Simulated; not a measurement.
**SrO (Fm-3m): Lu_Sr, q = +1**

Aim: the structure, spin and electronic states of Lu_Sr in SrO (Fm-3m) with charge +1. The model is a cell of 54 host atoms with 1 Sr taken out and 1 Lu put in.

Program: an electronic-structure code. Level of theory: plane-wave PAW DFT, r2SCAN; relaxation and single points of a defect supercell at fixed charge in a uniform background. Results are calculated unless marked as measured.

## (1) Starting point

The cell holds 54 atoms: 26 Sr, 27 O and 1 Lu. Cell: a = 10.947 Å, b = 10.947 Å, c = 10.947 Å, α = 60.0°, β = 60.0°, γ = 60.0°. It derives from SrO (space group Fm-3m). Nearest the centre at fractional (0.500, 0.500, 0.500): Lu27 at 0.00 Å, O30 at 2.58 Å, O36 at 2.58 Å, O52 at 2.58 Å, O48 at 2.58 Å, O46 at 2.58 Å, O34 at 2.58 Å, Sr11 at 3.65 Å. The cell carries charge +1.

As a file:

```xyz
54
Lattice="0.0000 7.7404 7.7404 7.7404 0.0000 7.7404 7.7404 7.7404 0.0000" Properties=species:S:1:pos:R:3 pbc="T T T"
Sr    2.5801    2.5801    2.5801
O     0.0000    0.0000    0.0000
Sr    5.1603    5.1603    2.5801
O     2.5801    2.5801    0.0000
Sr    7.7404    7.7404    2.5801
O     5.1603    5.1603    0.0000
Sr    5.1603    2.5801    5.1603
O     2.5801    0.0000    2.5801
Sr    7.7404    5.1603    5.1603
O     5.1603    2.5801    2.5801
Sr   10.3205    7.7404    5.1603
O     7.7404    5.1603    2.5801
Sr    7.7404    2.5801    7.7404
O     5.1603    0.0000    5.1603
Sr   10.3205    5.1603    7.7404
O     7.7404    2.5801    5.1603
Sr   12.9007    7.7404    7.7404
O    10.3205    5.1603    5.1603
Sr    2.5801    5.1603    5.1603
O     0.0000    2.5801    2.5801
Sr    5.1603    7.7404    5.1603
O     2.5801    5.1603    2.5801
Sr    7.7404   10.3205    5.1603
O     5.1603    7.7404    2.5801
Sr    5.1603    5.1603    7.7404
O     2.5801    2.5801    5.1603
Lu    7.7404    7.7404    7.7404
O     5.1603    5.1603    5.1603
Sr   10.3205   10.3205    7.7404
O     7.7404    7.7404    5.1603
Sr    7.7404    5.1603   10.3205
O     5.1603    2.5801    7.7404
Sr   10.3205    7.7404   10.3205
O     7.7404    5.1603    7.7404
Sr   12.9007   10.3205   10.3205
O    10.3205    7.7404    7.7404
Sr    2.5801    7.7404    7.7404
O     0.0000    5.1603    5.1603
Sr    5.1603   10.3205    7.7404
O     2.5801    7.7404    5.1603
Sr    7.7404   12.9007    7.7404
O     5.1603   10.3205    5.1603
Sr    5.1603    7.7404   10.3205
O     2.5801    5.1603    7.7404
Sr    7.7404   10.3205   10.3205
O     5.1603    7.7404    7.7404
Sr   10.3205   12.9007   10.3205
O     7.7404   10.3205    7.7404
Sr    7.7404    7.7404   12.9007
O     5.1603    5.1603   10.3205
Sr   10.3205   10.3205   12.9007
O     7.7404    7.7404   10.3205
Sr   12.9007   12.9007   12.9007
O    10.3205   10.3205   10.3205
```

The host's dielectric constants go in as inputs: 3.86 for the electrons alone, 21.43 with the ions, computed on the host (DFPT, PBEsol, on the r2SCAN cell), and a cell off the functional's own equilibrium shifts the ionic part.

The cell's shortest repeat is 10.9 Å.

## (2) Relaxation, r2SCAN

Each atom starts 0.05 Å or so off its site in a random direction: a symmetric start keeps its symmetry, and would miss off-centre moves and Jahn–Teller distortions. Forces are taken at one point at (¼, ¼, ¼). The cell holds 1 electron fewer than the neutral one, with a uniform background that keeps it neutral on the whole.

The input, qp1.relax/input.yaml:

```yaml
crystal:
  lattice:
    - [0.0, 2.58013597, 2.58013597]
    - [2.58013597, 0.0, 2.58013597]
    - [2.58013597, 2.58013597, 0.0]
  atoms:
    - { symbol: Sr, position: [0.5, 0.5, 0.5] }
    - { symbol: O, position: [0.0, 0.0, 0.0] }
  supercell: [3, 3, 3]
  defects: [{ substitution: { at: 26, symbol: Lu } }]
total_charge: 1
basis:
  ecutwfc: 500
  xc_grid: 2
hamiltonian:
  xc: r2scan
  pseudopotentials: { kind: paw, paw: { folder: soft_1 } }
kpoints:
  mp_grid: { grid: [1, 1, 1], shift: [0.25, 0.25, 0.25] }
scf:
  occupations: { method: fixed }
  max_iter: 100
output:
  forces: true
  charged_corrections: { epsilon: 3.86, static_epsilon: 21.43 }
relax:
  f_tol: 0.02
  max_steps: 80
  random_displacement: { amplitude: 0.05, seed: 5873 }
checkpoint:
  write: "../qp1.relax.run"
  compress: false
  write_wavefunctions: true
  write_every: 100000
```

On the command line:

```sh
dft run input.yaml --threads 4 --pin off --max-ram 15073MiB --backend cpu --events-out ev --progress --plain --runs-dir out
```

Numbers of over 12 decimals in the logs are rounded to 6 here.

Log:

```text
[... repeated set-up lines and file paths are left out, and long positions are rounded to six places ...]
Engine: dft, aarch64-unknown-linux-gnu
Pseudopotentials: kind: paw
Pseudopotential: Sr, paw, valence charge 10, recommended cutoff 500 eV (meta_gga), soft_1/Sr.paw
Pseudopotential: O, paw, valence charge 6, recommended cutoff 500 eV (meta_gga), soft_1/O.paw
Pseudopotential: Lu, paw, valence charge 25, recommended cutoff 500 eV (meta_gga), soft_1/Lu.paw
Functional definition: r2SCAN
  parameter k0 = 0.174
  parameter k1 = 0.065
  parameter a1 = 4.9479
  exchange = r2scan_x(k0 = k0, k1 = k1, a1 = a1)
  correlation = r2scan_c
Crystal: 54 atoms, lattice volume = 927.516 Å³
Basis set: ecut = 500 eV, 23505 PW (Γ), exchange–correlation on 160×160×160 points (8 copies of the dense FFT grid, shifted against one another)
Bands: 277, of which v1, the nominal top of the filled ones, is band 223 counted from 1 (222 counted from 0)
Symmetry: 1 space group operations
k-points: 1
Non-local potential: Sr, projectors of the file, l = 0: 3, l = 1: 2, l = 2: 2
Non-local potential: O, projectors of the file, l = 0: 2, l = 1: 2, l = 2: 1
Non-local potential: Lu, projectors of the file, l = 0: 3, l = 1: 2, l = 2: 2, l = 3: 3
PAW form: soft (Blöchl's): semilocal exchange-correlation on the pseudo side does not see the compensation charge
PAW frozen core: Sr, regenerated for the run's functional (the file was generated under x = pbe(κ = 0.804, μ = 0.219515), c = pbe(β = 0.066725))
PAW frozen core: O, regenerated for the run's functional (the file was generated under x = pbe(κ = 0.804, μ = 0.219515), c = pbe(β = 0.066725))
PAW frozen core: Lu, regenerated for the run's functional (the file was generated under x = pbe(κ = 0.804, μ = 0.219515), c = pbe(β = 0.066725))
PAW one-centre angular grid: Sr, 302 points (default); XC on 160 Gauss nodes
PAW one-centre angular grid: O, 302 points (default); XC on 160 Gauss nodes
PAW one-centre angular grid: Lu, 974 points (default); XC on 160 Gauss nodes
Initial density: superposition of atomic densities (chi_scale 0.1, normalization cell, long waves kept (reshape's long-wave potential 0.09 eV rms))
Initial wavefunctions: pseudopotential atomic-orbital guess
Functional: x = r2scan, c = r2scan; τ floored in thin density (d = 2e-4 eV/Å³)
SCF iter   1: F=—  HF=-122630.985823 eV  |F-HF|=—  |Δ(HF+E_count)|=         —  Δρ=7.57e-2  dr2=4.27e1  dr2_τ=1.97e0  ethr=3.10e-3  ⟨swp⟩=8.0  Hψ=966  notcnv=0  defer=51
preconditioner: auto → Resta (q_TF=auto, 2.415 Å⁻¹)  ε∞=3.4  [insulator: Δε(μ)=2.896 eV  Ē_g=15.498 eV  n_scr=228 (ndim 8)  ℏωp=24.0 eV  f_vac=0.000  ε∞_Penn≈3.4]
SCF iter   2: F=—  HF=-122629.027016 eV  |F-HF|=—  |Δ(HF+E_count)|=    1.96e0  Δρ=3.04e-2  dr2=1.11e1  dr2_τ=1.35e0  ethr=3.10e-3  ⟨swp⟩=3.0  Hψ=531  notcnv=0  defer=51
SCF iter   3: F=—  HF=-122628.501589 eV  |F-HF|=—  |Δ(HF+E_count)|=   5.25e-1  Δρ=1.68e-2  dr2=2.90e0  dr2_τ=1.40e-1  ethr=2.48e-3  ⟨swp⟩=4.0  Hψ=327  notcnv=0  defer=51
SCF iter   4: F=—  HF=-122629.469521 eV  |F-HF|=—  |Δ(HF+E_count)|=   9.68e-1  Δρ=8.34e-3  dr2=4.62e-1  dr2_τ=5.51e-2  ethr=6.50e-4  ⟨swp⟩=3.0  Hψ=615  notcnv=0  defer=51
SCF iter   5: F=—  HF=-122629.237856 eV  |F-HF|=—  |Δ(HF+E_count)|=   2.32e-1  Δρ=2.50e-3  dr2=4.38e-2  dr2_τ=4.23e-3  ethr=1.04e-4  ⟨swp⟩=6.0  Hψ=711  notcnv=0  defer=51
SCF iter   6: F=—  HF=-122629.249987 eV  |F-HF|=—  |Δ(HF+E_count)|=   1.21e-2  Δρ=7.77e-4  dr2=4.85e-3  dr2_τ=5.57e-4  ethr=9.82e-6  ⟨swp⟩=2.0  Hψ=523  notcnv=0  defer=52
SCF iter   7: F=—  HF=-122629.253054 eV  |F-HF|=—  |Δ(HF+E_count)|=   3.07e-3  Δρ=3.47e-4  dr2=9.18e-4  dr2_τ=1.16e-4  ethr=1.09e-6  ⟨swp⟩=2.0  Hψ=455  notcnv=0  defer=52
SCF iter   8: F=—  HF=-122629.253073 eV  |F-HF|=—  |Δ(HF+E_count)|=   1.91e-5  Δρ=9.83e-5  dr2=5.37e-5  dr2_τ=7.79e-6  ethr=2.06e-7  ⟨swp⟩=2.0  Hψ=453  notcnv=0  defer=52
SCF iter   9: F=-122629.253115 eV  HF=-122629.253120 eV  |F-HF|=4.49e-6  |Δ(HF+E_count)|=   4.67e-5  Δρ=3.22e-5  dr2=8.18e-6  dr2_τ=8.60e-7  ethr=2.24e-9  ⟨swp⟩=5.0  Hψ=1038  notcnv=0
SCF 1 converged in 9 iterations: F = -122629.253115 eV  dr2 = 8.18e-6
  greatest PAW one-centre occupation: 0.997 electrons in one spin orbital (limit 2), on the Lu atom at site 26 (counted from 0), in its partial waves of l = 0
relax step   1: F+E_penalty+E_count = -122629.25311514 eV  Δ(F+E_penalty+E_count) = +0.000e0 eV  max|allowed force component| = 2.153e0 eV/Å  Δτ_max = 0.0000 Å  (9 SCF iters, dr2 threshold 1.00e-5 eV, accepted)
[... the SCF cycles and remarks between the steps are left out from here to the last step ...]
relax step   2: F+E_penalty+E_count = -122631.01033156 eV  Δ(F+E_penalty+E_count) = -1.757e0 eV  max|allowed force component| = 6.874e-1 eV/Å  Δτ_max = 0.1982 Å  (7 SCF iters, dr2 threshold 1.00e-4 eV, accepted)
relax step   3: F+E_penalty+E_count = -122631.38590669 eV  Δ(F+E_penalty+E_count) = -3.756e-1 eV  max|allowed force component| = 2.523e-1 eV/Å  Δτ_max = 0.0865 Å  (7 SCF iters, dr2 threshold 2.95e-5 eV, accepted)
relax step   4: F+E_penalty+E_count = -122631.41294284 eV  Δ(F+E_penalty+E_count) = -2.704e-2 eV  max|allowed force component| = 1.500e-2 eV/Å  Δτ_max = 0.0289 Å  (6 SCF iters, dr2 threshold 6.49e-6 eV, accepted)
iter 1 solved again at ethr=5.34e-10 eV; its pass at ethr=3.10e-3 eV (dr2=2.38e-6 eV) is discarded
SCF iter   1: F=—  HF=-122631.412944 eV  |F-HF|=—  |Δ(HF+E_count)|=         —  Δρ=1.66e-5  dr2=2.38e-6  dr2_τ=5.11e-7  ethr=5.34e-10  ⟨swp⟩=1.0  Hψ=703  notcnv=0  defer=51
SCF iter   2: F=—  HF=-122631.412944 eV  |F-HF|=—  |Δ(HF+E_count)|=   1.33e-7  Δρ=9.06e-6  dr2=7.80e-7  dr2_τ=8.00e-8  ethr=5.34e-10  ⟨swp⟩=2.0  Hψ=453  notcnv=0  defer=51
SCF iter   3: F=—  HF=-122631.412944 eV  |F-HF|=—  |Δ(HF+E_count)|=   6.22e-8  Δρ=6.41e-6  dr2=4.35e-7  dr2_τ=2.36e-8  ethr=1.75e-10  ⟨swp⟩=2.0  Hψ=444  notcnv=0  defer=51
SCF iter   4: F=-122631.412945 eV  HF=-122631.412945 eV  |F-HF|=1.94e-8  |Δ(HF+E_count)|=   1.48e-7  Δρ=3.11e-6  dr2=9.94e-8  dr2_τ=6.67e-9  ethr=2.24e-11  ⟨swp⟩=3.0  Hψ=1035  notcnv=0
SCF 5 converged in 4 iterations: F = -122631.412945 eV  dr2 = 9.94e-8
relax step   5: F+E_penalty+E_count = -122631.41294451 eV  Δ(F+E_penalty+E_count) = -1.669e-6 eV  max|allowed force component| = 1.567e-2 eV/Å  Δτ_max = 0.0000 Å  (4 SCF iters, accepted)
NSCF: frozen V_eff on 1 k-points
the band table was solved once a step of the walk had ended and its energy, with any forces and stress, was formed, with the checks that follow a solve (1443 applications of the Hamiltonian). They found nothing against the state; [...]
iter 1 solved again at ethr=2.23e-11 eV; its pass at ethr=3.10e-3 eV (dr2=9.95e-8 eV) is discarded
SCF iter   1: F=—  HF=-122631.412945 eV  |F-HF|=—  |Δ(HF+E_count)|=         —  Δρ=3.12e-6  dr2=9.93e-8  dr2_τ=6.69e-9  ethr=2.23e-11  ⟨swp⟩=2.0  Hψ=771  notcnv=0
SCF iter   2: F=-122631.412945 eV  HF=-122631.412945 eV  |F-HF|=3.29e-9  |Δ(HF+E_count)|=   5.79e-9  Δρ=1.62e-6  dr2=3.11e-8  dr2_τ=2.48e-9  ethr=2.23e-11  ⟨swp⟩=4.0  Hψ=833  notcnv=0
SCF 6 converged in 2 iterations: F = -122631.412945 eV  dr2 = 3.11e-8
NSCF: frozen V_eff on 1 k-points
the band table was solved once a step of the walk had ended and its energy, with any forces and stress, was formed, with the checks that follow a solve (981 applications of the Hamiltonian). They found nothing against the state; [...]
SCF converged after 2 iterations
Free energy (F): -122631.412945 eV
Harris-Foulkes:  -122631.412945 eV  (|F-HF|=3.29e-9)
Internal energy: -122631.412945 eV  (E = F + TS)
E sigma→0 (E₀):  -122631.412945 eV
Fermi energy:    7.594891 eV
--- Per-component energies (eV) ---
  E_band       = -1900.263937
  E_kinetic    = 11112.011812
  E_local      = -32642.925967  (includes V_loc(G=0)·N_el)
  E_nonlocal   = 8111.219189
  E_hartree    = 10337.561094
  E_xc         = -6457.516783
  E_vxc        = -7546.605684  (∫ρ·V_xc dr)
  E_paw        = -82373.275886  (= ΣΔE_a)
  E_vpaw       = -2042.774069  (= ΣTr[D̂ρ^β])
  E_aug_tail   = 0.007316  (compensation charges beyond the density's cutoff)
  E_vtau       = 433.682699  (kinetic-family band-sum trace: ∫τ·v_τ [+ j·A + Jᵃ·Aᵃ] dr)
  E_ewald      = -30714.507472
  E_core_change = -3.986247  (= ΣΔE_core)
  E_smearing   = -0.000000  (= −TS)
  E_closure    = 0.000000  (closes the sum)
  E_deformation_potential = 18.635806  (in the stress; not in F)
  Σ components = -122631.412945   (vs F -122631.412945, Δ=0.00e0)
--- Forces (eV/Å), atoms counted from 1 ---
  atom   1  Sr     0.00264932     0.00329749     0.00099057
  atom   2  O      0.00109293     0.00066413    -0.00018548
  [... 6 atoms left out ...]
  atom   9  Sr     0.00012911     0.00434572     0.00404683
  [... 1 atom left out ...]
  atom  11  Sr    -0.00430875    -0.00041896     0.00393260
  [... 3 atoms left out ...]
  atom  15  Sr    -0.00448042     0.00495534    -0.00134977
  [... 11 atoms left out ...]
  atom  27  Lu     0.00460230     0.00035415    -0.00085804
  [... 2 atoms left out ...]
  atom  30  O      0.00023362     0.00113154    -0.00616345
  [... 3 atoms left out ...]
  atom  34  O      0.00070312    -0.00860338     0.00101128
  [... 1 atom left out ...]
  atom  36  O      0.00641039    -0.00067324    -0.00061823
  [... 9 atoms left out ...]
  atom  46  O     -0.01095305     0.00034626     0.00102467
  [... 1 atom left out ...]
  atom  48  O     -0.00134886     0.00470227    -0.00092508
  [... 3 atoms left out ...]
  atom  52  O     -0.00217788    -0.00086453     0.00581036
  [... 2 atoms left out ...]
  max |Σ_I F_I| component: 4.72e-4 eV/Å
--- Charged-cell corrections in eV (Makov–Payne, q = +1.000 e, ε = 21.430) ---
  F (periodic)     = -122631.412945  (uncorrected; the corrections below are reported, never added to it)
  E_corr1          = +0.099502  (monopole, q²α_M/2εL)
  F Makov-Payne    = -122631.313442  (F + E_corr1; no measured alignment; for a localised charge, not one spread in a band: unchecked)
  no potential alignment in this run, which stands beside a crystal: run the host's input off dft write-host-input, and read the two finished runs by dft place-levels (neither reads a slab, a wire or a sheet, whose cell leaves a vacuum)
--- Band table (eV) ---
  k-point 0: bands = ["-47.0921", "-25.8833", "-25.8346", "-25.8325", [... 269 left out ...] "15.5667", "15.5669", "15.5796", "15.6485"]
--- Relaxed structure (5 steps of the walk, 5 accepted, 0 SCFs on fresh bases) ---
  F+E_penalty+E_count = -122631.41294451 eV   max|allowed force component| = 1.567e-2 eV/Å
  atoms:
    - { symbol: Sr, position: [0.166686, 0.167063, 0.166651] }
    - { symbol: O, position: [-0.000248, 5.0189464339782136e-5, -0.000265] }
    [... 6 atoms left out ...]
    - { symbol: Sr, position: [0.167523, 0.500060, 0.499706] }
    [... 1 atom left out ...]
    - { symbol: Sr, position: [0.167556, 0.500098, 0.831915] }
    [... 3 atoms left out ...]
    - { symbol: Sr, position: [0.167532, 0.832315, 0.499713] }
    [... 11 atoms left out ...]
    - { symbol: Lu, position: [0.499777, 0.500073, 0.499646] }
    [... 2 atoms left out ...]
    - { symbol: O, position: [0.349215, 0.349611, 0.650232] }
    [... 3 atoms left out ...]
    - { symbol: O, position: [0.349266, 0.650571, 0.349249] }
    [... 1 atom left out ...]
    - { symbol: O, position: [0.349215, 0.650604, 0.650247] }
    [... 9 atoms left out ...]
    - { symbol: O, position: [0.650141, 0.349690, 0.349337] }
    [... 1 atom left out ...]
    - { symbol: O, position: [0.650254, 0.349569, 0.650251] }
    [... 3 atoms left out ...]
    - { symbol: O, position: [0.650239, 0.650630, 0.349222] }
    [... 2 atoms left out ...]
```

It took 1.9 min on 4 threads of Arm Neoverse V2, shared host; peak memory 2.3 GiB; 7.1 min of CPU time.

Relaxation path:

```tsv
step	energy less that of the first step (eV)	largest force component (eV/Å)
1	0.0000	2.1531
2	-1.7572	0.6874
3	-2.1328	0.2523
4	-2.1598	0.0150
5	-2.1598	0.0157
```

The atoms that moved most (Å, from the sites as typed, ahead of the random displacement, the mean shift of all atoms taken out):

```tsv
atom	dx	dy	dz	length
O46	0.252	0.000	0.000	0.252
O34	0.000	0.251	0.000	0.251
O30	0.000	0.000	0.250	0.250
O36	-0.250	0.000	0.000	0.250
O48	0.000	-0.250	0.000	0.250
O52	0.000	0.000	-0.250	0.250
O14	0.012	0.000	0.012	0.017
O6	0.012	0.012	0.000	0.017
```

The largest force component ends at 0.0157 eV/Å, within the tolerance of 0.02 eV/Å. The energy fell by 2.16 eV, counted from the randomly displaced start.

Neighbours of Lu27 at the end:

```tsv
atom	distance (Å)
O46	2.327
O34	2.329
O52	2.330
O30	2.330
O48	2.330
O36	2.331
Sr39	3.636
Sr25	3.636
Sr43	3.636
Sr23	3.637
Sr31	3.637
Sr45	3.637
Sr9	3.637
Sr21	3.637
Sr15	3.637
Sr11	3.637
```

(Part 1 of 2 ends here.)

[Logs are printed without paths, hosts, clocks, repeated set-up lines and the standing remarks that a program may print on its own settings, such as how far it seeks lower states.]

[Hosts, paths, dates, database ids (printed as entryN), source tags and the programs' standing remarks are cut or masked in the printed files.]

[A defect's name tells the site on which it was built; relaxed atoms can leave that site.]

[For some hosts the program warned that the k-mesh of the response run may be too coarse for force constants and the static dielectric constant; such warnings are not shown here.]
